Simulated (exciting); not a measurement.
## RbCdF3: the F K edge from the Bethe–Salpeter equation

Wanted: the near-edge spectrum and the bound core excitons at the F K edge of RbCdF3.

Method: X-ray absorption, core-level Bethe-Salpeter equation, exchange and statically screened direct term, Tamm-Dancoff, all-electron LAPW+lo LDA, in exciting sodium.

This is a report of a sequence of runs, with most program output left out.

## (1) Set-up

Symmetry: Pm-3m, No. 221, cubic system. The conventional cell has a = 4.425 Å, b = 4.425 Å, c = 4.425 Å, α = 90.00°, β = 90.00°, γ = 90.00°. Nearest to Cd lie 6 F at 2.21 Å. Nearest to Rb lie 12 F at 3.13 Å. F has 2 Cd at 2.21 Å and 4 Rb at 3.13 Å nearest. Farther neighbours and most contacts between anions are not listed.

As a file:

```cif
data_structure
_symmetry_space_group_name_H-M 'P 1'
_symmetry_Int_Tables_number 1
_cell_length_a 4.4250
_cell_length_b 4.4250
_cell_length_c 4.4250
_cell_angle_alpha 90.000
_cell_angle_beta 90.000
_cell_angle_gamma 90.000
_cell_volume 86.64
loop_
_atom_site_label
_atom_site_type_symbol
_atom_site_fract_x
_atom_site_fract_y
_atom_site_fract_z
_atom_site_occupancy
Cd1 Cd 0.50000 0.50000 0.50000 1
Rb2 Rb 0.00000 0.00000 0.00000 1
F3 F 0.50000 0.50000 0.00000 1
F4 F 0.50000 0.00000 0.50000 1
F5 F 0.00000 0.50000 0.50000 1
```

Differences between curves are given as r.m.s. difference over r.m.s. height.

## (2) Ground state

The species files are the program's own, with muffin-tin radii set in the input.

The input, input.xml:

```
<input>
  <title>RbCdF3</title>
  <structure speciespath="." autormt="false" epslat="1.0e-5">
    <crystal>
      <basevect>8.3620016849 0.0000000000 0.0000000000</basevect>
      <basevect>0.0000000000 8.3620016849 0.0000000000</basevect>
      <basevect>0.0000000000 0.0000000000 8.3620016849</basevect>
    </crystal>
    <species speciesfile="Cd.xml" rmt="2.240">
      <atom coord="0.5000000000 0.5000000000 0.5000000000"/>
    </species>
    <species speciesfile="Rb.xml" rmt="2.464">
      <atom coord="0.0000000000 0.0000000000 0.0000000000"/>
    </species>
    <species speciesfile="F.xml" rmt="1.816">
      <atom coord="0.5000000000 0.5000000000 0.0000000000"/>
      <atom coord="0.5000000000 0.0000000000 0.5000000000"/>
      <atom coord="0.0000000000 0.5000000000 0.5000000000"/>
    </species>
  </structure>
  <groundstate do="fromscratch" xctype="LDA_PW" ngridk="3 3 3" rgkmax="7" gmaxvr="14" nempty="8" swidth="0.001" maxscl="100" epsengy="1e-5"/>
</input>
```

Launch:

```sh
OMP_NUM_THREADS=1 mpirun -n 4 exciting
```

The job ended after 33 s (4 MPI ranks of Arm Neoverse V1, shared host).

The warnings file holds hints only, no warning.

The mesh shows a gap of 3.46 eV. Core levels (Dirac, from the valence top):

| atom | level | energy (eV) |
| --- | --- | --- |
| F | 1s1/2 | -647.3 |

## (3) A richer basis for the empty states

Each species file gets more local orbitals, built from u and its energy derivative at 0.15 Ha and u at 0.9 Ha.

input.xml is that of step 2.

The input, SPECIES.xml, added lines:

```
<lo l="L">  <!-- L = 0, 1, 2 -->
  <wf matchingOrder="0" trialEnergy="0.1500" searchE="false"/>
  <wf matchingOrder="1" trialEnergy="0.1500" searchE="false"/>
  <wf matchingOrder="0" trialEnergy="0.9000" searchE="false"/>
</lo>
```

Launch:

```sh
OMP_NUM_THREADS=1 mpirun -n 4 exciting
```

Wall time 36 s (4 MPI ranks).

Against the first ground state the total energy moves by -6 meV an atom and the gap by -0.02 eV.

## (4) Screening, kernels and BSE for F atom 3

The absorber has 2 Cd at 2.21 Å (linear, site symmetry 4/mmm).

input.xml: that of step 3 with these lines changed.

```diff
@@ -20,3 +20,20 @@
   </structure>
-  <groundstate do="fromscratch" xctype="LDA_PW" ngridk="3 3 3" rgkmax="7" gmaxvr="14" nempty="8" swidth="0.001" maxscl="100" epsengy="1e-5"/>
+  <groundstate do="skip" xctype="LDA_PW" ngridk="3 3 3" rgkmax="7" gmaxvr="14" nempty="8" swidth="0.001" maxscl="100" epsengy="1e-5"/>
+  <xs xstype="BSE" ngridk="4 4 4" ngridq="4 4 4" vkloff="0.097 0.273 0.493" rgkmax="7" nempty="39" gqmax="3" lmaxapwwf="5" lmaxemat="2" broad="0.01654" tevout="true">
+    <energywindow intv="23.471 25.088" points="439"/>
+    <screening screentype="full" nempty="63"/>
+    <BSE xas="true" xasspecies="3" xasatom="1" xasedge="K" bsetype="singlet" nstlxas="1 35"/>
+    <qpointset>
+      <qpoint>0 0 0</qpoint>
+    </qpointset>
+    <plan>
+      <doonly task="xsgeneigvec"/>
+      <doonly task="writepmatxs"/>
+      <doonly task="scrgeneigvec"/>
+      <doonly task="scrwritepmat"/>
+      <doonly task="screen"/>
+      <doonly task="scrcoulint"/>
+      <doonly task="exccoulint"/>
+    </plan>
+  </xs>
 </input>
```

The input, input.xml for the last start (plan only):

```
  <plan>
    <doonly task="bse"/>
  </plan>
```

Launch:

```sh
OMP_NUM_THREADS=1 mpirun -n 4 exciting
OMP_NUM_THREADS=4 exciting
```

Elapsed: 25 min, on 4 MPI ranks.

Wall time by task: xsgeneigvec 14 s, writepmatxs 8.2 s, scrgeneigvec 12 s, scrwritepmat 5.1 s, screen 4.6 min, scrcoulint 10 min, exccoulint 8.6 min, bse 42 s.

The F K spectrum of F atom 3 (energy from the Kohn–Sham onset, core level to the lowest empty state found on the meshes used, 650.68 eV; the ground-state mesh sets it, and the shifted mesh has its lowest transition 0.36 eV above it; Im ε scaled to the maximum of the singlet run; cut below the end of the band set):

```csv
E (eV),Im ε
-4.0,0.02
-3.5,0.03
-3.0,0.03
-2.5,0.04
-2.0,0.07
-1.5,0.11
-1.0,0.24
-0.5,0.52
0.0,0.61
0.5,0.47
1.0,0.33
1.5,0.34
2.0,0.42
2.5,0.78
3.0,0.90
3.5,0.67
4.0,0.58
4.5,0.48
5.0,0.47
5.5,0.37
6.0,0.28
6.5,0.23
7.0,0.19
7.5,0.23
8.0,0.23
8.5,0.18
9.0,0.16
9.5,0.16
10.0,0.15
10.5,0.12
11.0,0.13
11.5,0.11
12.0,0.11
12.5,0.12
13.0,0.20
13.5,0.34
14.0,0.27
14.5,0.20
15.0,0.17
15.5,0.16
16.0,0.13
16.5,0.11
17.0,0.11
17.5,0.12
18.0,0.13
18.5,0.14
19.0,0.14
19.5,0.14
20.0,0.16
20.5,0.19
21.0,0.22
21.5,0.22
22.0,0.18
22.5,0.16
23.0,0.16
23.5,0.18
```

Maxima (height): 0.0 eV (0.61), 2.8 eV (1.00), 7.7 eV (0.25), 13.6 eV (0.34) and 21.3 eV (0.23).

The Hamiltonian has 4480 rows. The lowest groups of eigenvalues and the brightest ones, on the scale above (the program counts from the shifted mesh's onset, 0.36 eV higher). Core spinors bring spin-forbidden partners, so dark means forbidden by spin or by symmetry, and the shifted mesh splits states that symmetry would keep together:

```csv
energy (eV),states within 10 meV,relative strength
-1.064,2,dark
-0.549,1,dark
-0.534,1,0.72
-0.224,2,0.019
-0.092,1,dark
-0.080,1,0.63
0.189,2,0.39
2.753,3,1.00
2.847,3,0.40
2.858,2,0.55
3.602,6,0.34
```

## (5) Independent particles

input.xml: that of step 4 with these lines changed.

```diff
@@ -24,3 +24,3 @@
     <screening screentype="full" nempty="63"/>
-    <BSE xas="true" xasspecies="3" xasatom="1" xasedge="K" bsetype="singlet" nstlxas="1 35"/>
+    <BSE xas="true" xasspecies="3" xasatom="1" xasedge="K" bsetype="IP" nstlxas="1 35"/>
     <qpointset>
@@ -29,9 +29,3 @@
     <plan>
-      <doonly task="xsgeneigvec"/>
-      <doonly task="writepmatxs"/>
-      <doonly task="scrgeneigvec"/>
-      <doonly task="scrwritepmat"/>
-      <doonly task="screen"/>
-      <doonly task="scrcoulint"/>
-      <doonly task="exccoulint"/>
+      <doonly task="bse"/>
     </plan>
```

Launch:

```sh
OMP_NUM_THREADS=4 exciting
```

Wall time 3 s (4 threads).

Maxima (height): 7.3 eV (0.63), 9.1 eV (0.38), 10.7 eV (0.32), 16.8 eV (0.28) and 22.6 eV (0.29); 3 lower ones aren't listed. Against the singlet run the r.m.s. difference is 76 %. Moving the earlier curve by +3.8 eV leaves 37 %. The highest maximum lies at 7.3 eV (0.63), against 2.8 eV (1.00).

## (6) Exchange alone

input.xml: that of step 5 with these lines changed.

```diff
@@ -24,3 +24,3 @@
     <screening screentype="full" nempty="63"/>
-    <BSE xas="true" xasspecies="3" xasatom="1" xasedge="K" bsetype="IP" nstlxas="1 35"/>
+    <BSE xas="true" xasspecies="3" xasatom="1" xasedge="K" bsetype="RPA" nstlxas="1 35"/>
     <qpointset>
```

Launch:

```sh
OMP_NUM_THREADS=4 exciting
```

Elapsed: 42 s, on 4 threads.

Maxima (height): 7.3 eV (0.62), 9.1 eV (0.39), 10.7 eV (0.32), 16.8 eV (0.28) and 22.6 eV (0.29); 3 lower ones aren't listed. Against the independent-particle run the r.m.s. difference is 1 %.

## (7) Local-field cutoff

Changed against the first singlet run: cutoff of the screened term (bohr⁻¹) from 3 to 4.

input.xml: that of step 6 with these lines changed.

```diff
@@ -21,6 +21,6 @@
   <groundstate do="skip" xctype="LDA_PW" ngridk="3 3 3" rgkmax="7" gmaxvr="14" nempty="8" swidth="0.001" maxscl="100" epsengy="1e-5"/>
-  <xs xstype="BSE" ngridk="4 4 4" ngridq="4 4 4" vkloff="0.097 0.273 0.493" rgkmax="7" nempty="39" gqmax="3" lmaxapwwf="5" lmaxemat="2" broad="0.01654" tevout="true">
+  <xs xstype="BSE" ngridk="4 4 4" ngridq="4 4 4" vkloff="0.097 0.273 0.493" rgkmax="7" nempty="39" gqmax="4" lmaxapwwf="5" lmaxemat="2" broad="0.01654" tevout="true">
     <energywindow intv="23.471 25.088" points="439"/>
     <screening screentype="full" nempty="63"/>
-    <BSE xas="true" xasspecies="3" xasatom="1" xasedge="K" bsetype="RPA" nstlxas="1 35"/>
+    <BSE xas="true" xasspecies="3" xasatom="1" xasedge="K" bsetype="singlet" nstlxas="1 35"/>
     <qpointset>
@@ -29,3 +29,5 @@
     <plan>
-      <doonly task="bse"/>
+      <doonly task="xsgeneigvec"/>
+      <doonly task="screen"/>
+      <doonly task="scrcoulint"/>
     </plan>
```

The input, input.xml for the exchange start (cutoff and plan only):

```
  gqmax="3"
  <plan>
    <doonly task="exccoulint"/>
  </plan>
```

Launch:

```sh
OMP_NUM_THREADS=1 mpirun -n 4 exciting
OMP_NUM_THREADS=1 mpirun -n 4 exciting
```

The job ended after 25 min (4 MPI ranks).

The run was cut off at its time limit.

## (8) Ground state with other settings

In this try the input is made faulty on purpose, to show what that does.

The input, input.xml:

```
<input>
  <title>RbCdF3</title>
  <structure speciespath="." autormt="false" epslat="1.0e-5">
    <crystal>
      <basevect>8.3620016849 0.0000000000 0.0000000000</basevect>
      <basevect>0.0000000000 8.3620016849 0.0000000000</basevect>
      <basevect>0.0000000000 0.0000000000 8.3620016849</basevect>
    </crystal>
    <species speciesfile="Cd.xml" rmt="2.240">
      <atom coord="0.5000000000 0.5000000000 0.5000000000"/>
    </species>
    <species speciesfile="Rb.xml" rmt="2.464">
      <atom coord="0.0000000000 0.0000000000 0.0000000000"/>
    </species>
    <species speciesfile="F.xml" rmt="1.816">
      <atom coord="0.5000000000 0.5000000000 0.0000000000"/>
      <atom coord="0.5000000000 0.0000000000 0.5000000000"/>
      <atom coord="0.0000000000 0.5000000000 0.5000000000"/>
    </species>
  </structure>
  <groundstate do="fromscratch" xctype="LDA_PW" ngridk="3 3 3" rgkmax="7" gmaxvr="14" nempty="8" swidth="0.001" maxscl="3" epsengy="1e-5"/>
</input>
```

SPECIES.xml, added lines is that of step 3.

Launch:

```sh
OMP_NUM_THREADS=1 mpirun -n 4 exciting
```

Elapsed: 10 s, on 4 MPI ranks.

The fault put into the input: the self-consistent loop is cut at three steps.

## (9) From independent particles to the full kernel

```csv
level,curve passes 0.15 (eV),highest maximum (eV),its height
IP,2.0,7.3,0.63
RPA,2.0,7.3,0.62
singlet,-1.3,2.8,1.00
```

```csv
E (eV),IP,RPA,singlet
-4.0,0.01,0.01,0.02
-3.0,0.01,0.01,0.03
-2.0,0.01,0.01,0.07
-1.0,0.02,0.02,0.24
0.0,0.03,0.03,0.61
1.0,0.06,0.06,0.33
2.0,0.16,0.15,0.42
3.0,0.25,0.25,0.90
4.0,0.21,0.21,0.58
5.0,0.35,0.34,0.47
6.0,0.45,0.44,0.28
7.0,0.60,0.60,0.19
8.0,0.46,0.46,0.23
9.0,0.38,0.38,0.16
10.0,0.34,0.34,0.15
11.0,0.30,0.30,0.13
12.0,0.22,0.23,0.11
13.0,0.15,0.15,0.20
14.0,0.12,0.12,0.27
15.0,0.23,0.23,0.17
16.0,0.26,0.27,0.13
17.0,0.27,0.27,0.11
18.0,0.17,0.17,0.13
19.0,0.17,0.17,0.14
20.0,0.16,0.16,0.16
21.0,0.15,0.15,0.22
22.0,0.23,0.23,0.18
23.0,0.27,0.27,0.16
```

## (10) Results

```yaml
absorber_and_edge: F K, atom 3
surroundings: 2 Cd at 2.21 Å (linear, site symmetry 4/mmm)
first_bright_state: -0.53 eV from the Kohn–Sham onset, on this mesh
highest_maximum: 2.8 eV
cost_of_the_bse_run: 25 min on 4 MPI ranks of Arm Neoverse V1, shared host; the last task ran on as many threads
```

What this shows: Is a core exciton bound? Yes on this mesh: the first bright state (over 5 % of the brightest) lies at -0.53 eV from the Kohn–Sham onset and at -0.89 eV from the lowest bare transition of its own mesh; weaker or dark states reach down to -1.06 eV. Exchange alone changes the independent-particle spectrum by 1.4 % r.m.s. With 64 k points the binding energies are rough, and fine structure above the first lines is partly noise of the mesh. The kernel cutoff is low for a compact core orbital, so the effect of exchange is a lower bound. The zero comes from the unshifted 3×3×3 ground-state mesh; it is exact only where the band minimum lies on that mesh. The Kohn–Sham onset, 651 eV, is no photon energy: the scale needs a rigid shift. No quasiparticle correction widens the gap or stretches the bands. Vibrations and energy-dependent lifetimes are left out. The structure is a Materials Project entry, computed there, and may be a hypothetical form.

[Logs are printed without paths, hosts, clocks, repeated set-up lines and the standing remarks that a program may print on its own settings, such as how far it seeks lower states.]

[Hosts, paths, dates, database ids (printed as entryN), source tags and the programs' standing remarks are cut or masked in the printed files.]
